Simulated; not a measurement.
# Free carriers and the phonons of HfS2 (P-3m1), part 2 of 2

Aim: how far do free carriers move the optical modes of HfS2 (P-3m1)?

DFT PBE+D3(BJ), scalar-relativistic, plane waves, PAW; PAW set soft_1.

So far. Step 3 (Tight relaxation): The largest force component left is 0.69 meV/Å and the pressure is 0.006 GPa, within the tolerances set. The cell now holds 21.65 Å³/atom. Step 4 (A member of the series: no carriers): The largest force component left is 0.0016 meV/Å. The relaxed cell has a = 3.606, c = 5.768 Å (conventional setting).

## 5. Modes of this member: no carriers

Phonons follow from the second derivative of the energy, found here by linear response.

The zone-centre modes follow for no carriers.

input.yaml

```yaml
crystal:
  lattice:
    - [3.6060426068, 0.0, 0.0]
    - [-1.8030213034, 3.1229245046, 0.0]
    - [0.0, 0.0, 5.7679269925]
  atoms:
    - { symbol: S, position: [0.6666666667, 0.3333333333, 0.7474983083] }
    - { symbol: S, position: [0.3333333333, 0.6666666667, 0.2525016917] }
    - { symbol: Hf, position: [0.0, 0.0, 0.0] }
kpoints:
  mp_grid: { grid: [26, 26, 12] }
hamiltonian:
  xc: pbe
  dispersion: d3bj
  pseudopotentials: { kind: paw, paw: { folder: soft_1 } }
scf:
  occupations: { method: fermi_dirac, width: 0.03 }
output:
  eigenvalues: true
phonons:
  method: dfpt
```

Started as:

```console
$ dft run input.yaml --threads 8 --pin off --max-ram 16384MiB --backend cpu --events-out ev --progress --plain --runs-dir out
```

Numbers of over 12 decimals in the logs are rounded to 6 here.

Log:

```text
[...]
Crystal: 3 atoms, lattice volume = 64.955 Å³
Basis set: ecut = 420 eV, 1243 PW (Γ), exchange–correlation on 50×50×80 points (8 copies of the dense FFT grid, shifted against one another)
Bands: 23, of which v1, the nominal top of the filled ones, is band 19 counted from 1 (18 counted from 0)
Symmetry: 12 space group operations
k-points: 2121 of 8112 (irreducible under 2 space group operations, time reversal used)
[...]
SCF iter   1: F=—  HF=-17533.582531 eV  |F-HF|=—  |Δ(HF+E_count)|=         —  Δρ=6.16e-2  dr2=7.31e0  ethr=3.10e-3  ⟨swp⟩=6.1  Hψ=231689  notcnv=0
[...]
SCF iter  13: F=-17532.007368 eV  HF=-17532.007368 eV  |F-HF|=7.28e-12  |Δ(HF+E_count)|=  4.37e-11  Δρ=3.64e-8  dr2=8.87e-13  ethr=1.00e-12  ⟨swp⟩=7.5  Hψ=262747  notcnv=0
[...]
SCF 1 converged in 13 iterations: F = -17532.007368 eV  dr2 = 8.87e-13
[...]
DFPT response loops at Γ: preconditioner auto → Resta (q_TF=auto, 2.495 Å⁻¹)  ε∞=8.4 (no band partly filled); β = 1.00, the filter's whole step (`scf.mixing.beta` (0.50) is not read by the response loops at its default; to damp them type it under 1.00, their step now; it binds the ground state too); Broyden in place of MSR1
SCF converged after 13 iterations
Free energy (F): -17532.007368 eV
[...]
Internal energy: -17532.007368 eV  (E = F + TS)
E sigma→0 (E₀):  -17532.007368 eV
Fermi energy:    9.489154 eV
[...]
--- Band table (eV; the first three rows and the last of 2121) ---
  k-point 0: bands = [... 15 lower, 6.1554, 8.8857, 8.8857, 9.0634, 10.9142, 10.9142, 11.4663, 14.2203]
  k-point 1: bands = [... 15 lower, 6.1589, 8.8733, 8.8733, 8.9224, 10.9105, 10.9105, 11.5115, 14.2533]
  k-point 2: bands = [... 15 lower, 6.1688, 8.5591, 8.8397, 8.8397, 10.9002, 10.9002, 11.6043, 14.3457]
  k-point 2120: bands = [... 15 lower, 5.8965, 6.3675, 6.7030, 7.5379, 11.4010, 12.1576, 13.0113, 14.1954]
--- Phonons (Γ-DFPT): 4 representative perturbations + reference, on 2121 of 8112 k-points (Σ response iterations 14) ---
  k mesh reduced under 2 symmetry operations, with k and −k counted as one. Each operation leaves every solved perturbation unchanged. A smaller set is not used because it would not reduce the number of displacements times k-points to solve
  ASR residual: 6.159e-5 → 0.000e0 eV/Å²; symmetrization residual: 4.704e-5 eV/Å²
  pairwise dispersion correction: d3bj (s6 = 1.0, s8 = 0.7875, a1 = 0.4289, a2_bohr = 4.4407), with the weights of each atom's references fixed at the reference crystal's, and the forces and stress that the weights' published response gives there kept as a pressure on the atom's counted neighbours (hamiltonian.dispersion)
  ASR residual per site (eV/Å²): 4.54e-6 4.54e-6 6.16e-5
  Γ frequencies (cm⁻¹): 0.00 0.00 0.00 151.28 151.28 257.17 257.17 304.39 330.96
  non-analytic LO–TO correction: not included (Born effective charges unavailable; polar crystals: no LO–TO splitting at Γ)
```

It took 3.7 min on 8 threads of Arm Neoverse V2, shared host; peak memory 7.9 GiB.

The column dr2 measures how far the density is from self-consistency, as an energy; F and HF (Harris–Foulkes) agree once it is small.

Numbers from this step:

| Quantity | Value |
| --- | --- |
| sum-rule residual before enforcement | 6.16e-5 eV/Å² |
| point group | -3m |
| highest optical mode at the zone centre (no LO-TO term) | 331.0 cm⁻¹ |
| lowest optical zone-centre mode | 151.3 cm⁻¹ |

Without the LO-TO term. Patterns of degenerate modes are one choice out of their space. The modes at Γ (shares of kinetic energy by element, %):

```tsv
mode	frequency (cm⁻¹)	symmetry	S %	Hf %
1	0.0	acoustic	26	74
2	0.0	acoustic	26	74
3	0.0	acoustic	26	74
4	151.3	Eu	74	26
5	151.3	Eu	74	26
6	257.2	Eg	100	0
7	257.2	Eg	100	0
8	304.4	A2u	74	26
9	331.0	A1g	100	0
```

Displacements in mode 4 (151.3 cm⁻¹), the largest set to 1:
```
S1   0.00  1.00  0.00
S2   0.00  1.00  0.00
Hf3  0.00 -0.36  0.00
```

Displacements in mode 6 (257.2 cm⁻¹), the largest set to 1:
```
S1   0.12 -1.00  0.00
S2  -0.12  1.00  0.00
Hf3  0.00  0.00  0.00
```

Without the LO-TO term the lowest optical mode is real, 151 cm⁻¹, and the highest lies at 331.0 cm⁻¹.

## 6. Relaxation of a member: 15 × 10²⁰ electrons per cm³

The cell of the neutral crystal is kept with 15 × 10²⁰ electrons per cm³, balanced by a uniform background. The bands are sampled on 26×26×12 points with Fermi-Dirac filling of 0.03 eV.

input.yaml, the sections that differ from step 5:

```yaml
crystal:
  lattice:
    - [3.6060426068, 0.0, 0.0]
    - [-1.8030213034, 3.1229245046, 0.0]
    - [0.0, 0.0, 5.7679269925]
  atoms:
    - { symbol: S, position: [0.6666666667, 0.3333333333, 0.7475242346] }
    - { symbol: S, position: [0.3333333333, 0.6666666667, 0.2524757654] }
    - { symbol: Hf, position: [0.0, 0.0, 0.0] }
total_charge: -0.097432
output:
  forces: true
  stress: true
  eigenvalues: true
relax:
  adjacent_minimum: "off"
  f_tol: 0.001
  max_steps: 60
# kpoints, hamiltonian, scf: as in step 5
# phonons: removed
```

Log:

```text
[...]
Crystal: 3 atoms, lattice volume = 64.955 Å³
Basis set: ecut = 420 eV, 1243 PW (Γ), exchange–correlation on 50×50×80 points (8 copies of the dense FFT grid, shifted against one another)
Bands: 24, of which v1, the nominal top of the filled ones, is band 19 counted from 1 (18 counted from 0)
Symmetry: 12 space group operations
[...]
k-point 769: bands = [... 15 lower, 5.3490, 6.5604, 7.0774, 7.1444, 11.7448, 12.1938, 12.3197, 15.1193, ... 1 higher]
--- Relaxed structure (4 steps of the walk, 3 accepted, 0 SCFs on fresh bases) ---
  F+E_penalty+E_count = -17531.03032860 eV   max|allowed force component| = 4.548e-4 eV/Å
  atoms:
    - { symbol: S, position: [0.666667, 0.333333, 0.746691] }
    - { symbol: S, position: [0.333333, 0.666667, 0.253309] }
    - { symbol: Hf, position: [0.0, 0.0, 0.0] }
[key lines of the parts left out:]
SCF converged after 3 iterations
Free energy (F): -17531.030329 eV
Fermi energy:    10.105589 eV
P = ⅓ Tr σ = -0.8763 GPa (-8.763 kbar)
```

It took 29 s on 8 threads; peak memory 1.1 GiB; 3.7 min of CPU time.

No atom moved by 0.005 Å in the relaxation.

The largest force component left is 0.45 meV/Å.

## 7. Modes of this member: 15 × 10²⁰ electrons per cm³

The zone-centre modes follow for 15 × 10²⁰ electrons per cm³.

input.yaml, the sections that differ from step 6:

```yaml
crystal:
  lattice:
    - [3.6060426068, 0.0, 0.0]
    - [-1.8030213034, 3.1229245046, 0.0]
    - [0.0, 0.0, 5.7679269925]
  atoms:
    - { symbol: S, position: [0.6666666667, 0.3333333333, 0.7466905954] }
    - { symbol: S, position: [0.3333333333, 0.6666666667, 0.2533094046] }
    - { symbol: Hf, position: [0.0, 0.0, 0.0] }
output:
  eigenvalues: true
phonons:
  method: dfpt
# total_charge, kpoints, hamiltonian, scf: as in step 6
# relax: removed
```

Log:

```text
[...]
Crystal: 3 atoms, lattice volume = 64.955 Å³
Basis set: ecut = 420 eV, 1243 PW (Γ), exchange–correlation on 50×50×80 points (8 copies of the dense FFT grid, shifted against one another)
Bands: 24, of which v1, the nominal top of the filled ones, is band 19 counted from 1 (18 counted from 0)
Symmetry: 12 space group operations
k-points: 2121 of 8112 (irreducible under 2 space group operations, time reversal used)
[...]
k-point 2: bands = [... 15 lower, 6.2002, 8.5508, 8.8397, 8.8397, 10.9354, 10.9354, 11.6147, 14.3360, ... 1 higher]
  k-point 2120: bands = [... 15 lower, 5.8954, 6.3639, 6.7031, 7.5297, 11.4228, 12.1657, 13.0554, 14.2086, ... 1 higher]
[...]
ASR residual: 1.064e-4 → 0.000e0 eV/Å²; symmetrization residual: 1.951e-5 eV/Å²
[...]
ASR residual per site (eV/Å²): 4.33e-5 4.33e-5 1.06e-4
  Γ frequencies (cm⁻¹): 0.00 0.00 0.00 168.12 168.12 250.19 250.19 308.59 332.50
[...]
[key lines of the parts left out:]
SCF converged after 11 iterations
Free energy (F): -17531.030329 eV
Fermi energy:    10.105593 eV
```

The job ended after 4.1 min (8 threads; peak memory 8 GiB; 28 min of CPU time).

Numbers from this step:

| Property | Result |
| --- | --- |
| sum-rule residual before enforcement | 1.06e-4 eV/Å² |
| highest optical mode at the zone centre (no LO-TO term) | 332.5 cm⁻¹ |
| lowest optical zone-centre mode | 168.1 cm⁻¹ |

Without the LO-TO term. Patterns of degenerate modes are one choice out of their space. Modes at Γ, with each element's share of the kinetic energy:

```tsv
mode	frequency (cm⁻¹)	symmetry	S %	Hf %
1	0.0	acoustic	26	74
2	0.0	acoustic	26	74
3	0.0	acoustic	26	74
4	168.1	Eu	74	26
5	168.1	Eu	74	26
6	250.2	Eg	100	0
7	250.2	Eg	100	0
8	308.6	A2u	74	26
9	332.5	A1g	100	0
```

Without the LO-TO term the lowest optical mode is real, 168 cm⁻¹, and the highest lies at 332.5 cm⁻¹.

Between step 5 and this run (carriers 15 × 10²⁰ cm⁻³) the value for the lowest optical zone-centre mode moves from 151 cm⁻¹ to 168 cm⁻¹ (+11 %).

## 8. A check on a coarser mesh: 2 × 10²⁰ electrons per cm³

To see what the mesh is worth, the run for 2 × 10²⁰ electrons per cm³ is repeated on 21×21×10 points.

input.yaml, the sections that differ from step 7:

```yaml
crystal:
  lattice:
    - [3.6060426068, 0.0, 0.0]
    - [-1.8030213034, 3.1229245046, 0.0]
    - [0.0, 0.0, 5.7679269925]
  atoms:
    - { symbol: S, position: [0.6666666667, 0.3333333333, 0.7473841464] }
    - { symbol: S, position: [0.3333333333, 0.6666666667, 0.2526158536] }
    - { symbol: Hf, position: [0.0, 0.0, 0.0] }
total_charge: -0.012991
kpoints:
  mp_grid: { grid: [21, 21, 10] }
# hamiltonian, scf, output, phonons: as in step 7
```

Log:

```text
[...]
Crystal: 3 atoms, lattice volume = 64.955 Å³
Basis set: ecut = 420 eV, 1243 PW (Γ), exchange–correlation on 50×50×80 points (8 copies of the dense FFT grid, shifted against one another)
Bands: 24, of which v1, the nominal top of the filled ones, is band 19 counted from 1 (18 counted from 0)
Symmetry: 12 space group operations
k-points: 1166 of 4410 (irreducible under 2 space group operations, time reversal used)
[...]
k-point 2: bands = [... 15 lower, 6.1784, 8.3747, 8.8223, 8.8223, 10.8997, 10.8997, 11.6416, 14.3940, ... 1 higher]
  k-point 1165: bands = [... 15 lower, 6.3099, 6.5700, 7.0126, 7.6402, 11.4432, 11.5837, 13.0908, 14.3220, ... 1 higher]
[...]
ASR residual: 4.099e-5 → 0.000e0 eV/Å²; symmetrization residual: 3.841e-5 eV/Å²
[...]
ASR residual per site (eV/Å²): 1.63e-5 1.63e-5 4.10e-5
  Γ frequencies (cm⁻¹): 0.00 0.00 0.00 154.02 154.02 255.07 255.07 305.08 331.18
[...]
[key lines of the parts left out:]
SCF converged after 15 iterations
Free energy (F): -17531.878540 eV
Fermi energy:    9.958644 eV
```

The job ended after 2.3 min (8 threads; peak memory 4.6 GiB; 16 min of CPU time).

This step gave:

```yaml
sum_rule_residual_before_enforcement: 4.10e-5 eV/Å²
highest_optical_mode_at_the_zone_centre_no_lo_to_term: 331.2 cm⁻¹
lowest_optical_zone_centre_mode: 154.0 cm⁻¹
```

The highest mode comes at 331.2 cm⁻¹, against 331.2 cm⁻¹ on 26×26×12 points.

## 9. A check on a coarser mesh: 10 × 10²⁰ electrons per cm³

To see what the mesh is worth, the run for 10 × 10²⁰ electrons per cm³ is repeated on 21×21×10 points.

input.yaml, the sections that differ from step 8:

```yaml
crystal:
  lattice:
    - [3.6060426068, 0.0, 0.0]
    - [-1.8030213034, 3.1229245046, 0.0]
    - [0.0, 0.0, 5.7679269925]
  atoms:
    - { symbol: S, position: [0.6666666667, 0.3333333333, 0.7469496735] }
    - { symbol: S, position: [0.3333333333, 0.6666666667, 0.2530503265] }
    - { symbol: Hf, position: [0.0, 0.0, 0.0] }
total_charge: -0.064955
# kpoints, hamiltonian, scf, output, phonons: as in step 8
```

Log:

```text
[...]
Crystal: 3 atoms, lattice volume = 64.955 Å³
Basis set: ecut = 420 eV, 1243 PW (Γ), exchange–correlation on 50×50×80 points (8 copies of the dense FFT grid, shifted against one another)
Bands: 24, of which v1, the nominal top of the filled ones, is band 19 counted from 1 (18 counted from 0)
Symmetry: 12 space group operations
k-points: 1166 of 4410 (irreducible under 2 space group operations, time reversal used)
[...]
k-point 2: bands = [... 15 lower, 6.1954, 8.3692, 8.8220, 8.8220, 10.9184, 10.9184, 11.6472, 14.3892, ... 1 higher]
  k-point 1165: bands = [... 15 lower, 6.3166, 6.5696, 7.0155, 7.6329, 11.4542, 11.5839, 13.1150, 14.3274, ... 1 higher]
[...]
ASR residual: 9.035e-5 → 0.000e0 eV/Å²; symmetrization residual: 4.272e-5 eV/Å²
[...]
ASR residual per site (eV/Å²): 1.49e-5 1.49e-5 9.04e-5
  Γ frequencies (cm⁻¹): 0.00 0.00 0.00 163.18 163.18 251.01 251.01 307.34 332.01
[...]
[key lines of the parts left out:]
SCF converged after 11 iterations
Free energy (F): -17531.357829 eV
Fermi energy:    10.064090 eV
```

Wall time 2.2 min (8 threads); peak memory 4.6 GiB.

Numbers from this step:

* sum-rule residual before enforcement: 9.04e-5 eV/Å²
* highest optical mode at the zone centre (no LO-TO term): 332.0 cm⁻¹
* lowest optical zone-centre mode: 163.2 cm⁻¹

The highest mode comes at 332.0 cm⁻¹, against 332.0 cm⁻¹ on 26×26×12 points.

## 10. The series together

The members are set side by side, also those not shown above.

Electrons count positive and holes negative; without the LO-TO term; modes are tracked from the neutral crystal by their patterns, and those within 0.3 cm⁻¹ of each other stand once; the cell of the neutral crystal is kept and the atoms are relaxed where symmetry leaves them free; all runs use 26×26×12 k points and Fermi-Dirac smearing of 0.03 eV. Optical modes along the series:

```tsv
carriers (10²⁰ cm⁻³)	mode 4 Eu (cm⁻¹)	mode 6 Eg (cm⁻¹)	mode 8 A2u (cm⁻¹)	mode 9 A1g (cm⁻¹)
0	151.3	257.2	304.4	331
1	152.7	255.8	304.7	331.1
2	154	254.9	305.1	331.2
4	156.5	253.6	305.7	331.4
6	158.9	252.6	306.3	331.6
10	163.2	251.3	307.4	332
15	168.1	250.2	308.6	332.5
```

## 11. Outcome

```json
{
  "members": "7",
  "mode that changes most, in cm⁻¹": "mode 4 Eu",
  "its frequency without carriers": "151.28 cm⁻¹",
  "its frequency at 15 × 10²⁰ cm⁻³": "168.12 cm⁻¹"
}
```

In words: At 15 × 10²⁰ electrons per cm³ the largest change in cm⁻¹ is that of mode 4 Eu, +16.84 cm⁻¹ from 151.28 cm⁻¹. At 2 and 10 × 10²⁰ cm⁻³ the coarser mesh moves the optical modes by up to 0.26 cm⁻¹, a measure of the error left by the mesh there. The response is adiabatic: the carriers follow the ions at once. Where they cannot, as for a zone-centre mode faster than their scattering, measured shifts differ, and line shapes are not given here. The background stands for dopants without their size, scattering or local bonds, and the cell is that of the neutral crystal, although carriers also change the volume at rest, which would shift the modes as well. In a polar crystal the carriers also screen the field of the longitudinal modes, often the largest effect; only modes without that field are treated here. These are harmonic frequencies of a static lattice, with warm electrons: anharmonic shifts, linewidths and thermal expansion are left out. Spin-orbit coupling is left out, which can matter for the heavy elements here. In the phonons the program holds the C6 weights of the dispersion term fixed, leaving out their change with coordination. Only the zone centre was solved, so an instability at another wavevector cannot show here.

[Logs are printed without paths, hosts, clocks, repeated set-up lines and the standing remarks that a program may print on its own settings, such as how far it seeks lower states.]

[Hosts, paths, dates, database ids (printed as entryN), source tags and the programs' standing remarks are cut or masked in the printed files.]
